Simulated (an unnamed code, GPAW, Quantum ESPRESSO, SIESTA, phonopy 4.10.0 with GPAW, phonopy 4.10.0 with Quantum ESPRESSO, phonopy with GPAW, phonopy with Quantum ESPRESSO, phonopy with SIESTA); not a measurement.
# ZnS (F-43m): frozen phonons in the unit cell

Is this structure of ZnS (F-43m) stable at the zone centre, and do the programs agree?

Calculated with Quantum ESPRESSO 7.5; DFT PBE, scalar-relativistic, plane waves, SSSP efficiency pseudopotentials (first level).

The database entry behind the starting cell differs from later determinations by our own check (about 0.1 % short), so it need not match the best structure at ambient conditions.

## 1. The structure

Symmetry: F-43m, No. 216, cubic system. The conventional cell has a = 5.404 Å, b = 5.404 Å, c = 5.404 Å, α = 90.00°, β = 90.00°, γ = 90.00°. Nearest to Zn lie 4 S at 2.34 Å. S has 4 Zn at 2.34 Å nearest. Farther neighbours and most contacts between anions are not listed.

As a file:

```cif
data_structure
_symmetry_space_group_name_H-M 'P 1'
_symmetry_Int_Tables_number 1
_cell_length_a 3.8212
_cell_length_b 3.8212
_cell_length_c 3.8212
_cell_angle_alpha 60.000
_cell_angle_beta 60.000
_cell_angle_gamma 60.000
_cell_volume 39.45
loop_
_atom_site_label
_atom_site_type_symbol
_atom_site_fract_x
_atom_site_fract_y
_atom_site_fract_z
_atom_site_occupancy
Zn1 Zn 0.25000 0.25000 0.25000 1
S2 S 0.00000 0.00000 0.00000 1
```

## 2. A probe with smearing

A cheap run with smearing and empty bands tells whether the crystal has a gap, which sets the smearing width and the k meshes later on.

This step: DFT PBE, scalar-relativistic, plane waves, PAW; PAW set soft_1 (unnamed code).

input.yaml

```yaml
crystal:
  lattice:
    - [-2.702, 0.0, 2.702]
    - [0.0, 2.702, 2.702]
    - [-2.702, 2.702, 0.0]
  atoms:
    - { symbol: Zn, position: [0.25, 0.25, 0.25] }
    - { symbol: S, position: [0.0, 0.0, 0.0] }
kpoints:
  mp_grid: { grid: [6, 6, 6] }
hamiltonian:
  xc: pbe
  pseudopotentials: { kind: paw, paw: { folder: soft_1 } }
scf:
  occupations: { method: gaussian, width: 0.1 }
output:
  forces: true
  stress: true
  eigenvalues: true
```

The run is started by

```
$ dft run input.yaml --threads 2 --pin off --max-ram 5120MiB --backend cpu --events-out ev --progress --plain --runs-dir out
```

Numbers of over 12 decimals in the logs are rounded to 6 here.

The program printed:

```text
Engine: dft, aarch64-unknown-linux-gnu
Pseudopotentials: kind: paw
Pseudopotential: Zn, paw, valence charge 12, recommended cutoff 420 eV (normal), soft_1/Zn.paw
Pseudopotential: S, paw, valence charge 6, recommended cutoff 420 eV (normal), soft_1/S.paw
Functional definition: PBE
  parameter kappa = 0.804
  parameter beta = 0.066725
  exchange = pbe_x(kappa = kappa, mu = beta*pi^2/3)
  correlation = pbe_c(beta = beta)
Crystal: 2 atoms, lattice volume = 39.454 Å³
Basis set: ecut = 420 eV, 749 PW (Γ), exchange–correlation on 54×54×54 points (8 copies of the dense FFT grid, shifted against one another)
Bands: 13, of which v1, the nominal top of the filled ones, is band 9 counted from 1 (8 counted from 0)
Symmetry: 24 space group operations
Space group: F-43m (ITA 216), of the structure as read, at distance tolerance 3.4e-5 Å
k-points: 16 of 216 (time reversal used)
[...]
E_aug_tail   = -0.000248  (compensation charges beyond the density's cutoff)
  E_ewald      = -1253.379294
  E_smearing   = -0.000000  (= −TS)
  E_closure    = 0.000000  (closes the sum)
  Σ components = -4222.728688   (vs F -4222.728688, Δ=0.00e0)
--- Forces (eV/Å), atoms counted from 1 ---
  atom   1  Zn     0.00000000     0.00000000     0.00000000
  atom   2  S     -0.00000000    -0.00000000    -0.00000000
  max |Σ_I F_I| component: 1.62e-17 eV/Å
--- Stress (GPa, compression-positive) ---
        1.621433      -0.000000       0.000000
       -0.000000       1.621433       0.000000
        0.000000       0.000000       1.621433
  P = ⅓ Tr σ = 1.6214 GPa (16.214 kbar)
--- Band table (eV; the first three rows and the last of 16) ---
  k-point 0: bands = [... 5 lower, -0.0676, 5.7730, 5.7730, 5.7730, 7.8774, 12.1401, 12.1401, 12.1401]
  k-point 1: bands = [... 5 lower, -0.0695, 4.0900, 5.5268, 5.5268, 8.9858, 12.1248, 12.5396, 12.5396]
  k-point 2: bands = [... 5 lower, -0.0559, 1.8824, 5.0982, 5.0982, 9.2002, 12.7863, 12.7863, 13.5878]
  k-point 15: bands = [... 5 lower, 0.2870, 1.1904, 3.1477, 3.1758, 10.6101, 11.1036, 14.7516, 14.7737]
[key lines of the parts left out:]
SCF converged after 7 iterations
Free energy (F): -4222.728688 eV
Fermi energy:    6.827836 eV
```

Run time: 0.72 s. Hardware: 2 threads of Arm Neoverse V1, shared host; peak memory 0.27 GiB.

Numbers from this step:

| Quantity | Value |
| --- | --- |
| pressure | 1.621 GPa |
| gap on the k-mesh | 2.104 eV |
| volume per atom | 19.73 Å³ |

A gap of 2.1 eV opens on this mesh, so the crystal is taken as an insulator; the start stands at 1.6 GPa.

## 3. The level's own cell, Quantum ESPRESSO PBE

A level has its own equilibrium cell, which is sought here; levels that aren't relaxed below take the first one's cell. Plane waves with SSSP efficiency potentials: the basis doesn't move with the atoms and converges with the cutoff.

This step: DFT PBE, scalar-relativistic, plane waves, SSSP efficiency pseudopotentials (Quantum ESPRESSO 7.5).

relax.py

```python
import os
import numpy as np
from ase.io import read, write
from ase.calculators.espresso import Espresso, EspressoProfile
from ase.constraints import FixSymmetry
from ase.optimize import BFGS
from ase.filters import FrechetCellFilter

def calculator(label):
    return Espresso(profile=EspressoProfile(command='mpirun -n 2 pw.x -nk 2', pseudo_dir=os.path.abspath('pseudo')), directory=label,
                    pseudopotentials={'Zn': 'Zn.upf', 'S': 'S.upf'}, kpts=(8, 8, 8),
                    input_data=dict(ecutwfc=81.0, ecutrho=648.0, occupations='smearing', smearing='gaussian', degauss=0.002, conv_thr=1e-10,
                                    mixing_beta=0.7, electron_maxstep=200, tprnfor=True, tstress=True))

atoms = read('POSCAR')
atoms.set_constraint(FixSymmetry(atoms, symprec=1e-3))
atoms.calc = calculator('relax')
opt = BFGS(FrechetCellFilter(atoms), trajectory='relax.traj')
if not opt.run(fmax=0.002, steps=80):
    raise RuntimeError('relaxation not converged')
print('cell', atoms.cell.cellpar().round(4), 'volume per atom', round(atoms.get_volume() / len(atoms), 4))
```

POSCAR

```
Zn S 
 1.0000000000000000
    -2.7020000000000000    0.0000000000000000    2.7020000000000000
     0.0000000000000000    2.7020000000000000    2.7020000000000000
    -2.7020000000000000    2.7020000000000000    0.0000000000000000
 Zn  S  
   1   1
Direct
  0.2500000000000000  0.2500000000000000  0.2500000000000000
 -0.0000000000000000  0.0000000000000000 -0.0000000000000000
```

The run is started by

```
$ python relax.py
```

The program printed:

```text
[clock times left out]
Step          Energy          fmax
BFGS:    0    -6609.284769        0.197080
BFGS:    1    -6609.286381        0.157771
BFGS:    2    -6609.289629        0.006290
BFGS:    3    -6609.289653        0.000167
cell [ 3.8492  3.8492  3.8492 60.     60.     60.    ] volume per atom 20.1631
```

The steps of the relaxation:

```csv
step,energy less that of the first step (eV),volume (Å³)
1,0.0000,39.45
2,-0.0016,39.62
3,-0.0049,40.30
4,-0.0049,40.33
```

```csv
"conventional cell, symmetrised",before,after,change
a (Å),5.404,5.444,+0.7 %
b (Å),5.404,5.444,+0.7 %
c (Å),5.404,5.444,+0.7 %
volume (Å³/atom),19.73,20.16,+2.2 %
```

The relaxed structure:

```
CELL_PARAMETERS angstrom
-2.72178 0.00000 2.72178
0.00000 2.72178 2.72178
-2.72178 2.72178 0.00000
ATOMIC_POSITIONS crystal
Zn 0.25000 0.25000 0.25000
S 0.00000 0.00000 0.00000
```

Numbers from this step:

- volume per atom: 20.16 Å³

The cutoff is raised for this step, since the stress converges more slowly than the forces and a low one would shrink the cell.

## 4. Displaced cells, Quantum ESPRESSO PBE (own cell)

At the zone centre all cells move alike, so single atoms of the unit cell are moved, by 0.03 Å along the few directions that symmetry leaves unlike.

forces.py

```python
import os
import numpy as np
from ase.io import read, write
from ase.calculators.espresso import Espresso, EspressoProfile
from glob import glob

def calculator(label):
    return Espresso(profile=EspressoProfile(command='mpirun -n 2 pw.x -nk 2', pseudo_dir=os.path.abspath('pseudo')), directory=label,
                    pseudopotentials={'Zn': 'Zn.upf', 'S': 'S.upf'}, kpts=(8, 8, 8),
                    input_data=dict(ecutwfc=60.0, ecutrho=480.0, occupations='smearing', smearing='gaussian', degauss=0.002, conv_thr=1e-10,
                                    mixing_beta=0.7, electron_maxstep=200, tprnfor=True, tstress=False))

forces = []
for name in sorted(glob('POSCAR-*')):
    atoms = read(name, format='vasp')
    atoms.calc = calculator(name.replace('POSCAR', 'disp'))
    forces.append(atoms.get_forces())
    print(name, 'energy', round(atoms.get_potential_energy(), 6), 'eV  largest force', round(float(abs(forces[-1]).max()), 5), 'eV/A', flush=True)
np.save('forces.npy', np.array(forces))
```

POSCAR

```
Zn S 
 1.0000000000000000
    -2.7217758999999995    0.0000000000000000    2.7217758999999986
     0.0000000000000000    2.7217758999999990    2.7217758999999986
    -2.7217758999999999    2.7217758999999999    0.0000000000000000
 Zn  S  
   1   1
Direct
  0.2499999999999999  0.2499999999999999  0.2500000000000001
 -0.0000000000000000  0.0000000000000000 -0.0000000000000000
```

displace.py

```python
import phonopy
from phonopy.interface.calculator import read_crystal_structure, write_supercells_with_displacements

cell, info = read_crystal_structure('POSCAR', interface_mode='vasp')
ph = phonopy.Phonopy(cell, supercell_matrix=[1, 1, 1], primitive_matrix='P')
ph.generate_displacements(distance=0.03)
write_supercells_with_displacements('vasp', ph.supercell, ph.supercells_with_displacements)
ph.save('phonopy_disp.yaml')
print(len(ph.supercells_with_displacements), 'displaced supercells of', len(ph.supercell), 'atoms')
```

The run is started by

```
$ python displace.py
$ python forces.py
```

The program printed:

```text
POSCAR-001 energy -6609.27118 eV  largest force 0.11408 eV/A
POSCAR-002 energy -6609.27118 eV  largest force 0.11403 eV/A
```

The largest force component is 0.11 eV/Å. The forces are taken at 60 Ry, well under the cutoff of the relaxation, so they carry a larger basis error.

## 5. Force constants by phonopy, Quantum ESPRESSO PBE (own cell)

Forces over shifts give the constants, symmetry fills in the rest, and the drift of the forces is removed so that the acoustic modes vanish at Γ.

phonons.py

```python
import numpy as np
import phonopy

ph = phonopy.load('phonopy_disp.yaml', produce_fc=False, is_nac=False)
f = np.load('forces.npy')
ph.forces = f - f.mean(axis=1, keepdims=True)
ph.produce_force_constants()
ph.symmetrize_force_constants()
ph.run_qpoints([[0, 0, 0]])
print('THz', np.round(ph.qpoints.frequencies[0], 3))
ph.set_irreps([0, 0, 0], degeneracy_tolerance=0.05)
ph.show_irreps()
```

The run is started by

```
$ python phonons.py
```

The program printed:

```text
THz [-0.     0.     0.     7.815  7.815  7.815]

-------------------------------
  Irreducible representations
-------------------------------
q-point: [0. 0. 0.]
Point group: -43m
Point group at q-point: -43m

Original rotation matrices:

     1         2         3         4         5         6
 --------  --------  --------  --------  --------  --------
  1  0  0  -1 -1 -1   0  1  0   0  0  1   0  0  1   1  0  0
  0  1  0   0  0  1   1  0  0  -1 -1 -1  -1 -1 -1   0  1  0
  0  0  1   1  0  0  -1 -1 -1   0  1  0   1  0  0  -1 -1 -1

     7         8         9        10        11        12
 --------  --------  --------  --------  --------  --------
 -1 -1 -1   0  1  0   0  0  1   1  0  0  -1 -1 -1   0  1  0
  0  0  1   1  0  0   0  1  0   0  0  1   1  0  0  -1 -1 -1
  0  1  0   0  0  1  -1 -1 -1   0  1  0   0  0  1   1  0  0

    13        14        15        16        17        18
 --------  --------  --------  --------  --------  --------
  1  0  0  -1 -1 -1   0  1  0   0  0  1  -1 -1 -1   0  1  0
 -1 -1 -1   0  1  0   0  0  1   1  0  0   0  1  0   0  0  1
  0  1  0   0  0  1   1  0  0  -1 -1 -1   1  0  0  -1 -1 -1

    19        20        21        22        23        24
 --------  --------  --------  --------  --------  --------
  0  0  1   1  0  0   0  1  0   0  0  1   1  0  0  -1 -1 -1
  1  0  0  -1 -1 -1  -1 -1 -1   0  1  0   0  0  1   1  0  0
  0  1  0   0  0  1   0  0  1   1  0  0  -1 -1 -1   0  1  0

Transformation matrix:

-0.500  0.000 -0.500
 0.000  0.500  0.500
 0.500  0.500  0.000

Rotation matrices after transformation matrix:

     E        S4        C2        S4        C2        sgd
 --------  --------  --------  --------  --------  --------
  1  0  0   0  1  0  -1  0  0   0 -1  0   1  0  0   0  1  0
  0  1  0  -1  0  0   0 -1  0   1  0  0   0 -1  0   1  0  0
  0  0  1   0  0 -1   0  0  1   0  0 -1   0  0 -1   0  0  1

    C2        sgd       C3        sgd       C3        S4
 --------  --------  --------  --------  --------  --------
 -1  0  0   0 -1  0   0  0  1   0  0 -1   0  0  1   0  0 -1
  0  1  0  -1  0  0   1  0  0   0  1  0  -1  0  0   0 -1  0
  0  0 -1   0  0  1   0  1  0  -1  0  0   0 -1  0   1  0  0

    C3        sgd       C3        S4        C3        S4
 --------  --------  --------  --------  --------  --------
  0  0 -1   0  0  1   0  0 -1   0  0  1   0  1  0  -1  0  0
  1  0  0   0  1  0  -1  0  0   0 -1  0   0  0  1   0  0 -1
  0 -1  0   1  0  0   0  1  0  -1  0  0   1  0  0   0  1  0

    C3        sgd       C3        sgd       C3        S4
 --------  --------  --------  --------  --------  --------
  0 -1  0   1  0  0   0 -1  0   1  0  0   0  1  0  -1  0  0
  0  0  1   0  0 -1   0  0 -1   0  0  1   0  0 -1   0  0  1
 -1  0  0   0 -1  0   1  0  0   0  1  0  -1  0  0   0 -1  0

Character table:

  1 (  -0.000): T2
    ( 3,   0.0) ( 1, 180.0) ( 1, 180.0) ( 1, 180.0) ( 1, 180.0) ( 1,   0.0)
    ( 1, 180.0) ( 1,   0.0) ( 0,   0.0) ( 1,   0.0) ( 0,   0.0) ( 1, 180.0)
    ( 0,   0.0) ( 1,   0.0) ( 0,   0.0) ( 1, 180.0) ( 0,   0.0) ( 1, 180.0)
    ( 0,   0.0) ( 1,   0.0) ( 0,   0.0) ( 1,   0.0) ( 0,   0.0) ( 1, 180.0)

  4 (   7.815): T2
    ( 3,   0.0) ( 1, 180.0) ( 1, 180.0) ( 1, 180.0) ( 1, 180.0) ( 1,   0.0)
    ( 1, 180.0) ( 1,   0.0) ( 0,   0.0) ( 1,   0.0) ( 0,   0.0) ( 1, 180.0)
    ( 0,   0.0) ( 1,   0.0) ( 0,   0.0) ( 1, 180.0) ( 0,   0.0) ( 1, 180.0)
    ( 0,   0.0) ( 1,   0.0) ( 0,   0.0) ( 1,   0.0) ( 0,   0.0) ( 1, 180.0)
```

Numbers from this step:

- highest optical zone-centre mode (no LO-TO term): 260.7 cm⁻¹
- lowest optical zone-centre mode: 260.7 cm⁻¹

No LO-TO term; unit eigenvectors of the mass-weighted matrix. The modes at Γ (shares of kinetic energy by element, %):

```csv
mode,frequency (cm⁻¹),symmetry,Zn %,S %
1,0.0,T2,67,33
2,0.0,T2,67,33
3,0.0,T2,67,33
4,260.7,T2,33,67
5,260.7,T2,33,67
6,260.7,T2,33,67
```

Displacements in mode 4 (260.7 cm⁻¹), the largest set to 1:
```
Zn1  0.00  0.14 -0.49
S2   0.00 -0.29  1.00
```

The lowest optical mode at Γ lies at 261 cm⁻¹.

## 6. Forces on displaced atoms, GPAW PBE

Plane waves don't move with the atoms and converge with the cutoff; the PAW setups add fixed atomic parts.

This step: DFT PBE, scalar-relativistic, plane waves, GPAW PAW setups (GPAW 26.7.0).

forces.py

```python
import os
import numpy as np
from ase.io import read, write
from gpaw import GPAW, PW, FermiDirac
from glob import glob
from ase.parallel import parprint, world

def calculator(label):
    return GPAW(mode=PW(600), xc='PBE', kpts={'size': (8, 8, 8), 'gamma': True}, occupations=FermiDirac(0.01),
                convergence={'forces': 1e-4, 'density': 1e-7}, maxiter=200, txt=label + '.txt')

forces = []
for name in sorted(glob('POSCAR-*')):
    atoms = read(name, format='vasp')
    atoms.calc = calculator(name.replace('POSCAR', 'disp'))
    forces.append(atoms.get_forces())
    parprint(name, 'energy', round(atoms.get_potential_energy(), 6), 'eV  largest force', round(float(abs(forces[-1]).max()), 5), 'eV/A', flush=True)
if world.rank == 0:
    np.save('forces.npy', np.array(forces))
```

POSCAR is that of step 4.

displace.py is that of step 4.

The run is started by

```
$ python displace.py
$ mpirun -n 2 gpaw python forces.py
```

The program printed:

```text
POSCAR-001 energy -6.925393 eV  largest force 0.11664 eV/A
POSCAR-002 energy -6.925393 eV  largest force 0.11664 eV/A
```

Worked out from the results:

```yaml
net_force_left_over_by_displaced_cell: 0, 0 eV/Å
```

The largest force component is 0.12 eV/Å.

## 7. Force constants by phonopy, GPAW PBE

phonons.py is that of step 5.

The run is started by

```
$ python phonons.py
```

The program printed:

```text
THz [-0.    -0.     0.     7.903  7.903  7.903]

-------------------------------
  Irreducible representations
-------------------------------
q-point: [0. 0. 0.]
Point group: -43m
Point group at q-point: -43m

Original rotation matrices:

     1         2         3         4         5         6
 --------  --------  --------  --------  --------  --------
  1  0  0  -1 -1 -1   0  1  0   0  0  1   0  0  1   1  0  0
  0  1  0   0  0  1   1  0  0  -1 -1 -1  -1 -1 -1   0  1  0
  0  0  1   1  0  0  -1 -1 -1   0  1  0   1  0  0  -1 -1 -1

     7         8         9        10        11        12
 --------  --------  --------  --------  --------  --------
 -1 -1 -1   0  1  0   0  0  1   1  0  0  -1 -1 -1   0  1  0
  0  0  1   1  0  0   0  1  0   0  0  1   1  0  0  -1 -1 -1
  0  1  0   0  0  1  -1 -1 -1   0  1  0   0  0  1   1  0  0

    13        14        15        16        17        18
 --------  --------  --------  --------  --------  --------
  1  0  0  -1 -1 -1   0  1  0   0  0  1  -1 -1 -1   0  1  0
 -1 -1 -1   0  1  0   0  0  1   1  0  0   0  1  0   0  0  1
  0  1  0   0  0  1   1  0  0  -1 -1 -1   1  0  0  -1 -1 -1

    19        20        21        22        23        24
 --------  --------  --------  --------  --------  --------
  0  0  1   1  0  0   0  1  0   0  0  1   1  0  0  -1 -1 -1
  1  0  0  -1 -1 -1  -1 -1 -1   0  1  0   0  0  1   1  0  0
  0  1  0   0  0  1   0  0  1   1  0  0  -1 -1 -1   0  1  0

Transformation matrix:

-0.500  0.000 -0.500
 0.000  0.500  0.500
 0.500  0.500  0.000

Rotation matrices after transformation matrix:

     E        S4        C2        S4        C2        sgd
 --------  --------  --------  --------  --------  --------
  1  0  0   0  1  0  -1  0  0   0 -1  0   1  0  0   0  1  0
  0  1  0  -1  0  0   0 -1  0   1  0  0   0 -1  0   1  0  0
  0  0  1   0  0 -1   0  0  1   0  0 -1   0  0 -1   0  0  1

    C2        sgd       C3        sgd       C3        S4
 --------  --------  --------  --------  --------  --------
 -1  0  0   0 -1  0   0  0  1   0  0 -1   0  0  1   0  0 -1
  0  1  0  -1  0  0   1  0  0   0  1  0  -1  0  0   0 -1  0
  0  0 -1   0  0  1   0  1  0  -1  0  0   0 -1  0   1  0  0

    C3        sgd       C3        S4        C3        S4
 --------  --------  --------  --------  --------  --------
  0  0 -1   0  0  1   0  0 -1   0  0  1   0  1  0  -1  0  0
  1  0  0   0  1  0  -1  0  0   0 -1  0   0  0  1   0  0 -1
  0 -1  0   1  0  0   0  1  0  -1  0  0   1  0  0   0  1  0

    C3        sgd       C3        sgd       C3        S4
 --------  --------  --------  --------  --------  --------
  0 -1  0   1  0  0   0 -1  0   1  0  0   0  1  0  -1  0  0
  0  0  1   0  0 -1   0  0 -1   0  0  1   0  0 -1   0  0  1
 -1  0  0   0 -1  0   1  0  0   0  1  0  -1  0  0   0 -1  0

Character table:

  1 (  -0.000): T2
    ( 3,   0.0) ( 1, 180.0) ( 1, 180.0) ( 1, 180.0) ( 1, 180.0) ( 1,   0.0)
    ( 1, 180.0) ( 1,   0.0) ( 0,   0.0) ( 1,   0.0) ( 0,   0.0) ( 1, 180.0)
    ( 0,   0.0) ( 1,   0.0) ( 0,   0.0) ( 1, 180.0) ( 0,   0.0) ( 1, 180.0)
    ( 0,   0.0) ( 1,   0.0) ( 0,   0.0) ( 1,   0.0) ( 0,   0.0) ( 1, 180.0)

  4 (   7.903): T2
    ( 3,   0.0) ( 1, 180.0) ( 1, 180.0) ( 1, 180.0) ( 1, 180.0) ( 1,   0.0)
    ( 1, 180.0) ( 1,   0.0) ( 0,   0.0) ( 1,   0.0) ( 0,   0.0) ( 1, 180.0)
    ( 0,   0.0) ( 1,   0.0) ( 0,   0.0) ( 1, 180.0) ( 0,   0.0) ( 1, 180.0)
    ( 0,   0.0) ( 1,   0.0) ( 0,   0.0) ( 1,   0.0) ( 0,   0.0) ( 1, 180.0)
```

Worked out from the results:

```yaml
highest_optical_zone_centre_mode_no_lo_to_term: 263.6 cm⁻¹
lowest_optical_zone_centre_mode: 263.6 cm⁻¹
```

No LO-TO term; unit eigenvectors of the mass-weighted matrix. Modes at Γ, with each element's share of the kinetic energy:

```csv
mode,frequency (cm⁻¹),symmetry,Zn %,S %
1,0.0,T2,67,33
2,0.0,T2,67,33
3,0.0,T2,67,33
4,263.6,T2,33,67
5,263.6,T2,33,67
6,263.6,T2,33,67
```

The highest optical mode goes from 260.7 cm⁻¹ in the first level to 263.6 cm⁻¹ in the same cell.

## 8. Side by side: Quantum ESPRESSO PBE SSSP efficiency 60 (own cell) and GPAW PBE 600

Modes are matched by rank at each shared wavevector, so modes of unlike symmetry can be paired where their order differs.

Numbers from this step:

```yaml
root_mean_square_difference: 2.94 cm⁻¹
largest_difference: 2.94 cm⁻¹
```

Mode numbers are those of the first run; the acoustic modes at Γ are left out. Frequencies side by side, by row:

```csv
q (reciprocal lattice),mode,Quantum ESPRESSO PBE SSSP efficiency 60 (own cell) (cm⁻¹),GPAW PBE 600 (cm⁻¹)
0 0 0,4,260.7,263.6
0 0 0,5,260.7,263.6
0 0 0,6,260.7,263.6
```

The largest difference on the solved modes is 2.9 cm⁻¹, 1.1 % of the first level's highest frequency.

(Continued in part 2 of 2.)

[Host names and launcher messages were left out of these logs when they were recorded.]

[Logs are printed without paths, hosts, clocks, repeated set-up lines and the standing remarks that a program may print on its own settings, such as how far it seeks lower states.]

[Hosts, paths, dates, database ids (printed as entryN), source tags and the programs' standing remarks are cut or masked in the printed files.]
